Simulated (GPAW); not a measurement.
# Near-edge structure at the Sn K edge of SnSe (Fm-3m)

What does one-electron theory with a core hole give for the Sn K edge of SnSe (Fm-3m)?

Main program and level: GPAW 26.7.0; X-ray absorption from dipole matrix elements to empty bands, plane-wave PAW LDA.

### 1. Starting point

Symmetry: Fm-3m, No. 225, cubic system. The conventional cell has a = 6.020 Å, b = 6.020 Å, c = 6.020 Å, α = 90.00°, β = 90.00°, γ = 90.00°. Nearest to Sn lie 6 Se at 3.01 Å. Nearest to Se lie 6 Sn at 3.01 Å. Farther neighbours and most contacts between anions are not listed.

As a file:

```cif
data_structure
_symmetry_space_group_name_H-M 'P 1'
_symmetry_Int_Tables_number 1
_cell_length_a 4.2568
_cell_length_b 4.2568
_cell_length_c 4.2568
_cell_angle_alpha 60.000
_cell_angle_beta 60.000
_cell_angle_gamma 60.000
_cell_volume 54.54
loop_
_atom_site_label
_atom_site_type_symbol
_atom_site_fract_x
_atom_site_fract_y
_atom_site_fract_z
_atom_site_occupancy
Sn1 Sn 0.00000 0.00000 0.00000 1
Se2 Se 0.50000 0.50000 0.50000 1
```

### 2. Ground state of the crystal

The ground state comes first: it tells whether the system has a gap, which decides how the excited electron is treated.

scf.py reads:

```python
import numpy as np
from ase import Atoms
from ase.parallel import parprint, paropen
from gpaw import GPAW, PW, FermiDirac, Mixer, MixerDif, setup_paths
from gpaw.test import gen
setup_paths.insert(0, '.')
gen('Sn', name='nch1s', xcname='LDA', corehole=(1, 0, 0), write_xml=True)
from gpaw.mpi import world
world.barrier()

atoms = Atoms('SnSe',
    cell=[[0, 3.01, 3.01],
     [3.01, 0, 3.01],
     [3.01, 3.01, 0]],
    scaled_positions=[[0, 0, 0],
     [0.5, 0.5, 0.5]],
    pbc=True)
atoms.calc = calc = GPAW(legacy_gpaw=True, mode=PW(430), xc='LDA', setups={0: 'nch1s'},
    kpts={'size': (7, 7, 7), 'gamma': True}, occupations=FermiDirac(0.05),
    charge=0, mixer=Mixer(0.1, 5, 50), maxiter=150,
    convergence={'density': 0.0001}, txt='scf.txt')
energy = atoms.get_potential_energy() + calc.get_reference_energy()
ef = calc.get_fermi_level()
out = dict(energy=energy, fermi=ef, forces=atoms.get_forces().tolist())
parprint(f'all-electron energy {energy:.4f} eV, Fermi level {ef:.4f} eV')
ev = np.array([[calc.get_eigenvalues(k, s) for k in range(len(calc.get_ibz_k_points()))] for s in range(calc.get_number_of_spins())])
out['homo'], out['lumo'], out['counts'] = ev[ev < ef].max(), ev[ev > ef].min(), sorted(set((ev < ef).sum((0, 2)).tolist()))
out['filled'] = (ev[:, 0] < ef).sum(1).tolist()
import json
with paropen('out.json', 'w') as f:
    json.dump(out, f)
```

Launch:

```bash
$ OMP_NUM_THREADS=1 mpirun -n 4 gpaw python scf.py
```

Numbers of over 12 decimals in the logs are rounded to 6 here.

What it wrote:

```text
Input parameters:
  convergence: {density: 0.0001}
  kpts: {gamma: True,
         size: (7, 7, 7)}
  maxiter: 150
  mixer: {backend: pulay,
          beta: 0.1,
          method: separate,
          nmaxold: 5,
          weight: 50}
  mode: {ecut: 430.0,
         name: pw}
  occupations: {fixmagmom: False,
                name: fermi-dirac,
                width: 0.05}
  setups: {0: nch1s}

Initialize ...

[... PAW data sets ...]

Reference energy: -233882.760451  # eV

Spin-paired calculation

[... convergence settings ...]
Symmetries present (total): 48
  [... symmetry matrices ...]

343 k-points: 7 x 7 x 7 Monkhorst-Pack grid
20 k-points in the irreducible part of the Brillouin zone
       k-points in crystal coordinates                weights
   0:     0.00000000    0.00000000    0.00000000          1/343
   1:     0.14285714    0.14285714    0.00000000          6/343
   2:     0.14285714    0.14285714    0.14285714          8/343
   3:     0.28571429    0.14285714    0.14285714         12/343
   4:     0.28571429    0.28571429    0.00000000          6/343
   5:     0.28571429    0.28571429    0.14285714         24/343
   6:     0.28571429    0.28571429    0.28571429          8/343
   7:     0.42857143   -0.28571429   -0.28571429         12/343
   8:     0.42857143    0.28571429   -0.42857143         48/343
   9:     0.42857143    0.28571429   -0.28571429         24/343
          ...
  19:     0.42857143    0.42857143    0.42857143          8/343

Wave functions: Plane wave expansion
  Cutoff energy: 430.000 eV
  Number of coefficients (min, max): 1067, 1117
  Pulay-stress correction: 0.000000 eV/Ang^3 (de/decut=0.000000)
  Using FFTW library
  Wavefunction extrapolation:
    Improved wavefunction reuse through dual PAW basis

Occupation numbers: Fermi-Dirac:
  width: 0.0500  # eV

Eigensolver
   Davidson(niter=2)

Densities:
  Coarse grid: 21*21*21 grid
  Fine grid: 42*42*42 grid
  Total Charge: 0.000000

Density mixing:
  Method: separate
  Backend: pulay
  Linear mixing parameter: 0.1
  old densities: 5
  Width of damping distribution: 1.1
  Damping of long wavelength oscillations: 50

[... Hamiltonian set-up ...]
Number of atoms: 2
Number of atomic orbitals: 13
Number of bands in calculation: 13
Number of valence electrons: 20
Bands to converge: occupied

... initialized

Initializing position-dependent things.

Density initialized from atomic densities
Creating initial wave functions:
  13 bands from LCAO basis set

                Se

       Sn

Atomic positions and initial magnetic moments

Positions:
   0 Sn     0.000000    0.000000    0.000000    ( 0.0000,  0.0000,  0.0000)
   1 Se     3.010000    3.010000    3.010000    ( 0.0000,  0.0000,  0.0000)

Unit cell:
           periodic     x           y           z      points  spacing
  1. axis:    yes    0.000000    3.010000    3.010000    21     0.1655
  2. axis:    yes    3.010000    0.000000    3.010000    21     0.1655
  3. axis:    yes    3.010000    3.010000    0.000000    21     0.1655

  Lengths:   4.256783   4.256783   4.256783
  Angles:   60.000000  60.000000  60.000000

Effective grid spacing dv^(1/3) = 0.1806

iter:   1    -9.784989
iter:   2    -9.719892   -1.51  -1.32
iter:   3    -9.636483   -2.13  -1.43
iter:   4    -9.635021   -2.64  -1.75
iter:   5    -9.630684c  -3.75  -2.04
iter:   6    -9.630740c  -4.87  -2.93
iter:   7    -9.630695c  -5.29  -3.12
iter:   8    -9.630696c  -5.68  -3.64
iter:   9    -9.630693c  -6.50  -4.05c
iter:  10    -9.630693c  -7.02  -4.10c
iter:  11    -9.630693c  -7.53c -4.11c

Converged after 11 iterations.

Dipole moment: (0.000000, 0.000000, -0.000000) |e|*Ang

Energy contributions relative to reference atoms: (reference = -233882.760451)

Kinetic:         +9.570337
Potential:      -10.389759
External:        +0.000000
XC:              -8.810387
Entropy (-ST):   -0.000082
Local:           -0.000843
SIC:             +0.000000
--------------------------
Free energy:     -9.630734
Extrapolated:    -9.630693

Showing only first 2 kpts
 Kpt  Band  Eigenvalues  Occupancy
  0     8      3.56608    2.00000
  0     9      3.56608    2.00000
  0    10      9.94278    0.00000
  0    11      9.94278    0.00000

  1     8      3.24029    2.00000
  1     9      4.71521    2.00000
  1    10      7.59834    0.00000
  1    11      9.85554    0.00000

Fermi level: 5.95632

Gap: 0.730 eV
Transition (v -> c):
  (s=0, k=12, n=9, [0.43, 0.29, 0.29]) -> (s=0, k=12, n=10, [0.43, 0.29, 0.29])
No difference between direct/indirect transitions

Forces in eV/Ang:
  0 Sn   -0.00000    0.00000   -0.00000
  1 Se   -0.00000   -0.00000   -0.00000
Scalar-relativistic atomic LDA calculation for Sn (Tin, Z=50)
Core hole in 1s state (1s occupation: 2.0)
750 radial gridpoints.
|------------------------------------------------|
|------------------------------------------------|
[... the atom generator's iteration count ...]

Energy contributions:
-------------------------
Kinetic:    +6433.602378
XC:          -159.347132
Potential: -12443.201828
-------------------------
Total:      -6168.946582

state      eigenvalue         ekin         rmax
-----------------------------------------------
1s^2.0 : -1063.730537  1353.317949        0.019
2s^2.0 :  -160.675785   281.234255        0.106
2p^6.0 :  -144.457695   266.941499        0.085
3s^2.0 :   -30.987638    80.007389        0.308
3p^6.0 :   -25.667637    74.293258        0.301
3d^10.0:   -17.408854    67.551481        0.251
4s^2.0 :    -4.906972    21.601013        0.745
4p^6.0 :    -3.291998    18.274761        0.788
4d^10.0:    -0.952163    12.016196        0.887
5s^2.0 :    -0.396843     2.800661        2.004
5p^2.0 :    -0.142200     1.472983        2.539
-----------------------------------------------
(units: Bohr and Hartree)

Generating PAW setup
Kinetic energy of the core from tauc = 6485.771847
Cutoffs:
rc(s)=2.270
rc(p)=2.400
rc(d)=2.240
rc(vbar)=2.250
rc(comp)=2.260
rc(nct)=2.400

Kinetic energy of the core states: 6304.893134
Charge: 0.0
Core electrons: 36.0
Valence electrons: 14.0
Pseudo-core charge: 0.328396
Shape function alpha=1.958
Pseudo-electron charge 6.835440
state    eigenvalue         norm
--------------------------------
5s(2) :    -0.396843     1.152734
*s    :     0.603157
5p(2) :    -0.142200     1.024228
*p    :     0.857800
4d(10):    -0.952163     0.215312
*d    :     0.047837
--------------------------------

Diagonalizing with gridspacing h=0.050

state   all-electron     PAW
-------------------------------
5s:      -0.396843    -0.397377
5p:      -0.142200    -0.142842
4d:      -0.952163    -0.953074
*f:                    0.066259
-------------------------------
all-electron energy -233892.3911 eV, Fermi level 5.9563 eV
```

Run time: 11 s. Hardware: 4 MPI ranks of Intel Xeon Platinum 8488C (Sapphire Rapids), shared host; peak memory 0.16 GiB; 37 s of CPU time.

The mesh shows a gap of 0.73 eV, so the hole is first treated in a charged cell, without the excited electron.

### 3. Spectrum without a core hole, Sn atom 1

This cheap baseline ignores the attraction of the hole: it shows the absorber's empty states as they are in the ground state. The data set with a hole of occupation 0 only carries the core orbital.

The absorber has 6 Se at 3.01 Å (octahedral, site symmetry m-3m).

xas.py reads:

```python
import numpy as np
from ase import Atoms
from ase.parallel import parprint, paropen
from gpaw import GPAW, PW, FermiDirac, Mixer, MixerDif, setup_paths
from gpaw.test import gen
setup_paths.insert(0, '.')
gen('Sn', name='nch1s', xcname='LDA', corehole=(1, 0, 0), write_xml=True)
from gpaw.mpi import world
world.barrier()

atoms = Atoms('SnSe',
    cell=[[0, 3.01, 3.01],
     [3.01, 0, 3.01],
     [3.01, 3.01, 0]],
    scaled_positions=[[0, 0, 0],
     [0.5, 0.5, 0.5]],
    pbc=True)
atoms.calc = calc = GPAW(legacy_gpaw=True, mode=PW(430), xc='LDA', setups={0: 'nch1s'},
    kpts={'size': (7, 7, 7), 'gamma': True}, occupations=FermiDirac(0.02),
    charge=0, mixer=Mixer(0.1, 5, 50), maxiter=150,
    convergence={'density': 0.0001}, txt='scf.txt')
energy = atoms.get_potential_energy() + calc.get_reference_energy()
ef = calc.get_fermi_level()
out = dict(energy=energy, fermi=ef, forces=atoms.get_forces().tolist())
parprint(f'all-electron energy {energy:.4f} eV, Fermi level {ef:.4f} eV')
ev = np.array([[calc.get_eigenvalues(k, s) for k in range(len(calc.get_ibz_k_points()))] for s in range(calc.get_number_of_spins())])
out['homo'], out['lumo'], out['counts'] = ev[ev < ef].max(), ev[ev > ef].min(), sorted(set((ev < ef).sum((0, 2)).tolist()))
out['filled'] = (ev[:, 0] < ef).sum(1).tolist()

from ase.units import Ha
from gpaw.xas import dipole_matrix_elements
nb = int(calc.get_number_of_electrons() / 2) + 36
top = nb
nscf = calc.fixed_density(kpts={'size': (4, 4, 4), 'gamma': True},
    convergence={'eigenstates': 1.0}, txt='nscf.txt')
nscf.diagonalize_full_hamiltonian(nbands=nb)
cell = atoms.cell.array
ops = [cell.T @ U.T @ np.linalg.inv(cell.T) for U in nscf.wfs.kd.symmetry.op_scc]
filled = [10]  # bands filled in the ground state, by spin
E = np.arange(-25, 34, 0.1)
fwhm = np.interp(E, [4, 25], [8.49, 8.49])
Y, X, zero, highest = 0, 0, 1e9, 1e9
for spin in range(nscf.get_number_of_spins()):
    wfs = nscf.wfs
    A = dipole_matrix_elements(wfs.setups[0])
    eps = np.zeros((wfs.kd.nibzkpts, nb))
    d = np.zeros((3, A.shape[1], wfs.kd.nibzkpts, nb), complex)
    for kpt in wfs.kpt_u:
        if kpt.s == spin and 0 in kpt.P_ani:
            eps[kpt.k] = kpt.eps_n * Ha
            d[:, :, kpt.k] = (kpt.weight * wfs.nspins / 2) ** 0.5 * np.inner(A, kpt.P_ani[0])
    world.sum(eps)
    world.sum(d)
    T = np.einsum('amkn,bmkn->abkn', d, d.conj()).real
    T = sum(np.einsum('ai,ijkn,bj->abkn', R, T, R) for R in ops) / len(ops)
    empty = np.ones_like(eps, bool) & (np.arange(nb) >= filled[spin])
    zero, highest = min(zero, eps[empty].min()), min(highest, eps[:, top - 1].min())
    lines = [(eps, T, empty)] if spin == 0 else lines + [(eps, T, empty)]
for eps, T, empty in lines:
    f = np.einsum('aakn->akn', T).reshape(3, -1)
    x = eps.ravel() - zero
    w = np.interp(x, E, fwhm) / 2.35482
    g = np.exp(-0.5 * ((E[:, None] - x) / w) ** 2) / (w * (2 * np.pi) ** 0.5)
    Y = Y + (f * empty.ravel()) @ g.T
    X = X + (f * ~empty.ravel()) @ g.T
out.update(E=E.round(2).tolist(), xas=Y.tolist(), xes=X.tolist(), zero=zero, valid=highest - zero, nk=len(eps), nb=nb)
for i in range(0, len(E), 10):
    parprint(f'{E[i]:7.2f}', *(f'{v:10.3e}' for v in Y[:, i]))
import json
with paropen('out.json', 'w') as f:
    json.dump(out, f)
```

Launch:

```bash
$ OMP_NUM_THREADS=1 mpirun -n 4 gpaw python xas.py
```

What it wrote:

```text
Input parameters:
  convergence: {density: 0.0001}
  kpts: {gamma: True,
         size: (7, 7, 7)}
  maxiter: 150
  mixer: {backend: pulay,
          beta: 0.1,
          method: separate,
          nmaxold: 5,
          weight: 50}
  mode: {ecut: 430.0,
         name: pw}
  occupations: {fixmagmom: False,
                name: fermi-dirac,
                width: 0.02}
  setups: {0: nch1s}

Initialize ...

[...]
*d    :     0.047837
--------------------------------

Diagonalizing with gridspacing h=0.050

state   all-electron     PAW
-------------------------------
5s:      -0.396843    -0.397377
5p:      -0.142200    -0.142842
4d:      -0.952163    -0.953074
*f:                    0.066259
-------------------------------
all-electron energy -233892.3912 eV, Fermi level 5.9561 eV
[...]
32.00  1.348e-08  1.348e-08  1.348e-08
  33.00  1.255e-08  1.255e-08  1.255e-08
[key lines of the parts left out:]
Converged after 12 iterations.
Dipole moment: (0.000000, 0.000000, 0.000000) |e|*Ang
Free energy:     -9.630724
Fermi level: 5.95614
```

Elapsed: 17 s, on 4 MPI ranks; peak memory 0.32 GiB.

The Sn K spectrum, Sn atom 1, no core hole (energy from the lowest empty level; intensity scaled to a mean of 1 over the first 20 eV):

```tsv
E (eV)	intensity
-2.00	0.61
-1.25	0.76
-0.50	0.91
0.25	1.06
1.00	1.18
1.75	1.28
2.50	1.35
3.25	1.37
4.00	1.36
4.75	1.32
5.50	1.26
6.25	1.18
7.00	1.10
7.75	1.02
8.50	0.96
9.25	0.90
10.00	0.87
10.75	0.84
11.50	0.83
12.25	0.82
13.00	0.82
13.75	0.82
14.50	0.82
15.25	0.83
16.00	0.83
16.75	0.83
17.50	0.83
18.25	0.83
19.00	0.83
19.75	0.84
20.50	0.85
21.25	0.87
22.00	0.89
22.75	0.91
23.50	0.93
24.25	0.95
25.00	0.96
25.75	0.96
26.50	0.96
27.25	0.94
28.00	0.92
28.75	0.89
29.50	0.85
30.25	0.82
31.00	0.78
31.75	0.75
```

Main maxima below 28 eV (height): 3.4 eV (1.37) and 25.6 eV (0.96). A K edge sees empty p states on the absorber.

The same matrix elements for filled bands give the Sn K emission of Sn atom 1 (ground-state approximation; energy from the lowest empty level, largest value 1):

```tsv
E (eV)	emission
-24.00	0.00
-23.25	0.00
-22.50	0.00
-21.75	0.00
-21.00	0.00
-20.25	0.00
-19.50	0.01
-18.75	0.01
-18.00	0.01
-17.25	0.02
-16.50	0.02
-15.75	0.03
-15.00	0.03
-14.25	0.04
-13.50	0.06
-12.75	0.08
-12.00	0.10
-11.25	0.14
-10.50	0.20
-9.75	0.27
-9.00	0.35
-8.25	0.45
-7.50	0.57
-6.75	0.68
-6.00	0.79
-5.25	0.89
-4.50	0.96
-3.75	0.99
-3.00	1.00
-2.25	0.96
-1.50	0.90
-0.75	0.80
0.00	0.69
0.75	0.58
1.50	0.46
2.25	0.36
3.00	0.27
```

Emission maxima: -3.4 eV (1.00).

### 4. Supercell without a hole, the energy reference

The photon energy needs a difference of total energies, so the cell and mesh of the coming hole run are first run without a hole.

scf.py, as its differences from that of step 2:

```diff
@@ -10,11 +10,21 @@
 
-atoms = Atoms('SnSe',
-    cell=[[0, 3.01, 3.01],
-     [3.01, 0, 3.01],
-     [3.01, 3.01, 0]],
+atoms = Atoms('Sn6Se6',
+    cell=[[3.01, 6.02, 3.01],
+     [6.02, -3.01, -3.01],
+     [-3.01, 6.02, -3.01]],
     scaled_positions=[[0, 0, 0],
-     [0.5, 0.5, 0.5]],
+     [0.5, 0.33333333, 0.16666667],
+     [0, 0.66666667, 0.33333333],
+     [0, 0.33333333, 0.66666667],
+     [0.5, 0.66666667, 0.83333333],
+     [0.5, 0, 0.5],
+     [0.75, 0, 0.75],
+     [0.25, 0.33333333, 0.91666667],
+     [0.75, 0.66666667, 0.08333333],
+     [0.75, 0.33333333, 0.41666667],
+     [0.25, 0.66666667, 0.58333333],
+     [0.25, 0, 0.25]],
     pbc=True)
 atoms.calc = calc = GPAW(legacy_gpaw=True, mode=PW(430), xc='LDA', setups={0: 'nch1s'},
-    kpts={'size': (7, 7, 7), 'gamma': True}, occupations=FermiDirac(0.05),
+    kpts={'size': (2, 2, 2), 'gamma': True}, occupations=FermiDirac(0.02),
     charge=0, mixer=Mixer(0.1, 5, 50), maxiter=150,
```

Launch:

```bash
$ OMP_NUM_THREADS=1 mpirun -n 4 gpaw python scf.py
```

What it wrote:

```text
Input parameters:
  convergence: {density: 0.0001}
  kpts: {gamma: True,
         size: (2, 2, 2)}
  maxiter: 150
  mixer: {backend: pulay,
          beta: 0.1,
          method: separate,
          nmaxold: 5,
          weight: 50}
  mode: {ecut: 430.0,
         name: pw}
  occupations: {fixmagmom: False,
                name: fermi-dirac,
                width: 0.02}
  setups: {0: nch1s}

Initialize ...

[...]
*s    :     0.603157
5p(2) :    -0.142200     1.024228
*p    :     0.857800
4d(10):    -0.952163     0.215312
*d    :     0.047837
--------------------------------

Diagonalizing with gridspacing h=0.050

state   all-electron     PAW
-------------------------------
5s:      -0.396843    -0.397377
5p:      -0.142200    -0.142842
4d:      -0.952163    -0.953074
*f:                    0.066259
-------------------------------
all-electron energy -1403354.2514 eV, Fermi level 5.9195 eV
[key lines of the parts left out:]
Converged after 13 iterations.
Dipole moment: (0.000000, -0.000000, -0.000000) |e|*Ang
Free energy:    -57.688713
Fermi level: 5.91951
```

It took 32 s on 4 MPI ranks; peak memory 0.25 GiB; 2.1 min of CPU time.

Reference energy: -1403354.251 eV with the cores included.

(Continued in part 2 of 3.)

[Banner, clock and machine lines of the logs are left out without a mark of their own.]

[Logs are printed without paths, hosts, clocks, repeated set-up lines and the standing remarks that a program may print on its own settings, such as how far it seeks lower states.]

[Hosts, paths, dates, database ids (printed as entryN), source tags and the programs' standing remarks are cut or masked in the printed files.]

[Lists of maxima count a maximum above −3 eV only where it reaches 4 % of the highest in the window and stands out from its surroundings by 2 % of it (1.5 % where it reaches 55 %); shoulders and weaker maxima are passed over, and of the rest the first, up to two pre-edge ones and the few strongest are named.]
